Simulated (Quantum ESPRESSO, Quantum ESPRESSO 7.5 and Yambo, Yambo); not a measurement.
**PbO (P4/nmm): Bethe-Salpeter spectra with Yambo**

Aim: the absorption spectrum of PbO (P4/nmm) with electron-hole interaction, and what each part of the kernel does.

Calculated with Quantum ESPRESSO 7.5 and Yambo 5.3.0; PBE and many-body steps on it, plane waves.

The database entry behind the starting cell differs from later determinations by our own check (c about 1 % long), so it need not match the best structure at ambient conditions.

**1. The starting structure**

The structure is tetragonal, space group P4/nmm (No. 129). The conventional cell has a = 3.960 Å, b = 3.960 Å, c = 5.070 Å, α = 90.00°, β = 90.00°, γ = 90.00°. Pb has 4 O at 2.32 Å nearest. O has 4 Pb at 2.32 Å nearest. Farther neighbours and most contacts between anions are not listed.

The cell and positions come from the Crystallography Open Database and are kept as given unless a step says otherwise. Spin-orbit coupling is left out unless a step names it.

**2. Empty states on the mesh, 4×4×2 mesh, 145 bands**

This step: Quantum ESPRESSO 7.5; DFT, PBE, plane waves, norm-conserving pseudopotentials.

The sums over transitions need many empty states on a uniform mesh; this step solves for them.

The input, pw.in:

```
&control
  calculation = 'nscf'
  prefix = 'x'
  outdir = 'o'
  pseudo_dir = 'pseudo'
/
&system
  ibrav = 0
  nat = 4
  ntyp = 2
  ecutwfc = 76.0
  nbnd = 145
  force_symmorphic = .true.
/
&electrons
  conv_thr = 1e-9
  electron_maxstep = 80
  diago_full_acc = .true.
  diago_thr_init = 5e-6
/
ATOMIC_SPECIES
  Pb 207.2 Pb.upf
  O 15.999 O.upf
CELL_PARAMETERS angstrom
  3.9600000000 0.0000000000 0.0000000000
  0.0000000000 3.9600000000 0.0000000000
  0.0000000000 0.0000000000 5.0700000000
ATOMIC_POSITIONS crystal
  Pb 0.0000000000 0.5000000000 0.2385140000
  Pb 0.5000000000 0.0000000000 0.7614860000
  O 0.0000000000 0.0000000000 0.0000000000
  O 0.5000000000 0.5000000000 0.0000000000
K_POINTS automatic
  4 4 2 0 0 0
```

Command:

```
> OMP_NUM_THREADS=1 mpirun -n 4 pw.x -nk 4 -in pw.in > pw.out
```

Log:

```text
Program PWSCF v.7.5 starts

     This program is part of the open-source Quantum ESPRESSO suite
     for quantum simulation of materials; please cite
         "P. Giannozzi et al., J. Phys.:Condens. Matter 21 395502 (2009);
         "P. Giannozzi et al., J. Phys.:Condens. Matter 29 465901 (2017);
         "P. Giannozzi et al., J. Chem. Phys. 152 154105 (2020);
     in publications or presentations arising from this work. More details at

     Atomic positions and unit cell read from directory:
     o/x.save/

     Message from routine setup:
[...]
-128.2830-128.2830 -69.9774 -69.9773 -69.9771 -69.9770 -69.9735 -69.9729
[...]
44.5791  45.4382  45.7789  46.5083  46.5506  46.8209  47.3083  47.4017
     [... 7 further rows ...]
    74.1494  74.6643  75.1311  75.3503  75.4141  76.3751  76.7433  77.2864
    77.3616

          k = 0.0000 0.2500-0.3905 (  6018 PWs)   bands (ev):

     [... further k-points ...]

     highest occupied, lowest unoccupied level (ev):    10.4903   11.6307

     XML data file, pseudopotentials, collected wavefunctions

=------------------------------------------------------------------------------=
   JOB DONE.
=------------------------------------------------------------------------------=
```

Run time: 25 s. Hardware: 4 MPI ranks of Arm Neoverse V1, shared host; peak memory 0.52 GiB.

This step gave:

```
gap                                                           : 1.140 eV
k of the valence top                                          : 0, 0, 0
k of the conduction bottom                                    : -0.5, -0.5, 0
least direct gap                                              : 2.140 eV
k points computed                                             : 12
lowest point of the top converged band, above the valence top : 66.6389 eV
```

On this mesh the gap is 1.140 eV.

The density comes from a self-consistent run that is not shown.

**3. Conversion and set-up**

This step: Yambo 5.3.0; conversion and set-up on PBE, plane waves, norm-conserving pseudopotentials.

The states are converted to the many-body program's format and the q mesh is built.

Command:

```
> (cd o/x.save; p2y > p2y.log; mv SAVE ../..); yambo > setup.log
```

Log:

```text
 Yambo, version 5.3.0

 [02] CORE Variables Setup
 =========================

  [02.01] Unit cells
  ==================

  Cell kind             :  Unknown
  Atoms in the cell     :  Pb  O
  number of Pb atoms    :  2
  number of O  atoms    :  2

  List of atomic masses
  Mass of Pb    :  207.2000
  Mass of O     :  15.99900

  List of atomic coordinates    : [cc]
  Pb1       :  0.000000  3.741658  2.285182  order 1
  Pb2       :  3.741658  0.000000  7.295730  order 2
  O1       :  0.000000  0.000000  0.000000  order 3
  O2       :  3.741658  3.741658  0.000000  order 4

[...]
K/Q-points units:
 rlu = crystal or reduced units; cc = cartesian coordinates; iku = interal k-units

 Q [ 1]         [rlu]:  0.000000  0.000000  0.000000
 Q [ 2]         [rlu]:  0.000000  0.000000 -0.500000
 Q [ 3]         [rlu]:  0.000000  0.250000  0.000000
[...]
Q [ 8]         [rlu]:  0.250000  0.250000 -0.500000
 Q [ 9]         [rlu]:  0.250000 -0.500000  0.000000
 Q [10]         [rlu]:  0.250000 -0.500000 -0.500000
 Q [11]         [rlu]: -0.500000 -0.500000  0.000000
 Q [12]         [rlu]: -0.500000 -0.500000 -0.500000

  [03.01] X indexes
  =================

   [03.01.01] Sigma indexes
   ========================

 [06] Game Over & Game summary
```

**4. Screening and self-energy, 4×4×2 mesh, 145 bands, screening to 149.7 eV**

G0W0 replaces the xc potential by the self-energy, built once from these orbitals. Only a window of levels is corrected, while the sums run over the empty bands that the input names.

This step: G0W0 on PBE, plane waves, norm-conserving pseudopotentials.

The input, gw1.in:

```
HF_and_locXC
gw0
dyson
ppa
em1d
rim_cut
RandQpts= 1000000
RandGvec= 1 RL
EXXRLvcs= 76 Ry
VXCRLvcs= 304 Ry
Chimod= "HARTREE"
% BndsRnXp
 1 | 145 |
%
NGsBlkXp= 11 Ry
% LongDrXp
 1 | 1 | 1 |
%
% GbndRnge
 1 | 145 |
%
DysSolver= "n"
ExtendOut
PPAPntXp= 27.21138 eV
% QPkrange
 1 | 1 | 27 | 30 |
 11 | 11 | 27 | 30 |
%
```

Command:

```
> OMP_NUM_THREADS=1 mpirun -n 4 yambo -F gw1.in -J gw1 -C gw1 > gw1.log
```

Log:

```text
 Yambo, version 5.3.0

 [02] CORE Variables Setup
 =========================

  [... cell, symmetries and grids as in the set-up ...]

  [02.05] Energies & Occupations
  ==============================

  [X] === General ===
  [X] Electronic Temperature                        :  0.000000  0.000000 [eV K]
  [X] Bosonic    Temperature                        :  0.000000  0.000000 [eV K]
  [X] Finite Temperature mode                       : no
  [X] El. density                                   :  0.70435E+24 [cm-3]
[...]
QP @ state[ 1 ] b range                          :  27  30
   QP @ state[ 2 ] K range                          :  11  11
   QP @ state[ 2 ] b range                          :  27  30
   GF energies kind                                 : Perdew, Burke & Ernzerhof(X)+Perdew, Burke & Ernzerhof(C)
   GF WF`s kind                                     : Perdew, Burke & Ernzerhof(X)+Perdew, Burke & Ernzerhof(C)
   Xs energies kind                                 : Perdew, Burke & Ernzerhof(X)+Perdew, Burke & Ernzerhof(C)
   Xs WF`s kind                                     : Perdew, Burke & Ernzerhof(X)+Perdew, Burke & Ernzerhof(C)

 [11] Game Over & Game summary
```

Numbers from this step:

```yaml
g0w0_gap_on_the_points_computed: 1.214 eV
starting_gap_on_the_mesh: 1.140 eV
k_of_the_valence_top: 0, 0, 0
k_of_the_conduction_bottom: -0.5, -0.5, 0
least_direct_g0w0_gap_on_the_computed_points: 2.095 eV
```

The gap on the mesh goes from 1.14 eV to 1.21 eV, a correction of +0.07 eV.

The gap opens by 0.074 eV; the next steps shift the empty bands rigidly by -0.044 eV, the correction at the start's least direct gap.

**5. Empty states on the mesh, 4×4×2 mesh, 46 bands**

This step: Quantum ESPRESSO 7.5; DFT, PBE, plane waves, norm-conserving pseudopotentials.

Changes to pw.in since step 2:

```diff
@@ -11,3 +11,3 @@
   ecutwfc = 76.0
-  nbnd = 145
+  nbnd = 46
   force_symmorphic = .true.
```

Command:

```
> OMP_NUM_THREADS=1 mpirun -n 4 pw.x -nk 4 -in pw.in > pw.out
```

Log:

```text
[banner, memory and clock lines left out]
Program PWSCF v.7.5 starts

     Atomic positions and unit cell read from directory:
     o/x.save/

     Message from routine setup:
     using ibrav=0 with symmetry is DISCOURAGED, use correct ibrav instead

     G-vector sticks info

     bravais-lattice index     =            0
     lattice parameter (alat)  =       7.4833  a.u.
     unit-cell volume          =     536.5311 (a.u.)^3
     number of atoms/cell      =            4
     number of atomic types    =            2
     number of electrons       =        56.00
[...]
25.2724  25.6414  26.2354  26.2354  26.3107  28.3741

          k = 0.0000 0.2500 0.0000 (  6009 PWs)   bands (ev):

  -128.2830-128.2830 -69.9774 -69.9773 -69.9771 -69.9770 -69.9735 -69.9729
[...]
7.9735   8.4771   8.5418  10.2293  14.0285  14.0325  15.9618  16.4010
    16.8894  17.2880  18.4500  21.4168  22.2805  22.7501  23.1308  24.8898
    25.6986  25.7976  27.1919  27.2375  27.3735  28.5610

          k = 0.0000 0.2500-0.3905 (  6018 PWs)   bands (ev):

     [... further k-points ...]

     highest occupied, lowest unoccupied level (ev):    10.4903   11.6307

     XML data file, pseudopotentials, collected wavefunctions
```

Run time: 5.9 s. Hardware: 4 MPI ranks; peak memory 0.32 GiB; 23 s of CPU time.

Numbers from this step:

- gap: 1.140 eV
- k of the valence top: 0, 0, 0
- k of the conduction bottom: -0.5, -0.5, 0
- least direct gap: 2.140 eV
- k points computed: 12
- lowest point of the top converged band, above the valence top: 17.42 eV

On this mesh the gap is 1.140 eV.

**6. Conversion and set-up**

This step: Yambo 5.3.0; conversion and set-up on PBE, plane waves, norm-conserving pseudopotentials.

Command:

```
> (cd o/x.save; p2y > p2y.log; mv SAVE ../..); yambo > setup.log
```

Log:

```text
 Yambo, version 5.3.0

 [02] CORE Variables Setup
 =========================

  [02.01] Unit cells
  ==================

  Cell kind             :  Unknown
  Atoms in the cell     :  Pb  O
  number of Pb atoms    :  2
  number of O  atoms    :  2

  List of atomic masses
  Mass of Pb    :  207.2000
  Mass of O     :  15.99900

  List of atomic coordinates    : [cc]
  Pb1       :  0.000000  3.741658  2.285182  order 1
  Pb2       :  3.741658  0.000000  7.295730  order 2
  O1       :  0.000000  0.000000  0.000000  order 3
  O2       :  3.741658  3.741658  0.000000  order 4

[...]
K/Q-points units:
 rlu = crystal or reduced units; cc = cartesian coordinates; iku = interal k-units

 Q [ 1]         [rlu]:  0.000000  0.000000  0.000000
 Q [ 2]         [rlu]:  0.000000  0.000000 -0.500000
 Q [ 3]         [rlu]:  0.000000  0.250000  0.000000
[...]
Q [ 8]         [rlu]:  0.250000  0.250000 -0.500000
 Q [ 9]         [rlu]:  0.250000 -0.500000  0.000000
 Q [10]         [rlu]:  0.250000 -0.500000 -0.500000
 Q [11]         [rlu]: -0.500000 -0.500000  0.000000
 Q [12]         [rlu]: -0.500000 -0.500000 -0.500000

  [03.01] X indexes
  =================

   [03.01.01] Sigma indexes
   ========================

 [06] Game Over & Game summary
```

(Part 1 of 5 ends here.)

[Paths, hosts, dates, memory and timing lines, banners, echoed tables and standing remarks are left out of the program output.]

[Logs are printed without paths, hosts, clocks, repeated set-up lines and the standing remarks that a program may print on its own settings, such as how far it seeks lower states.]

[Runs of the session that timed out or met a known fault of the program may be left out.]

[Hosts, paths, dates, database ids (printed as entryN), source tags and the programs' standing remarks are cut or masked in the printed files.]
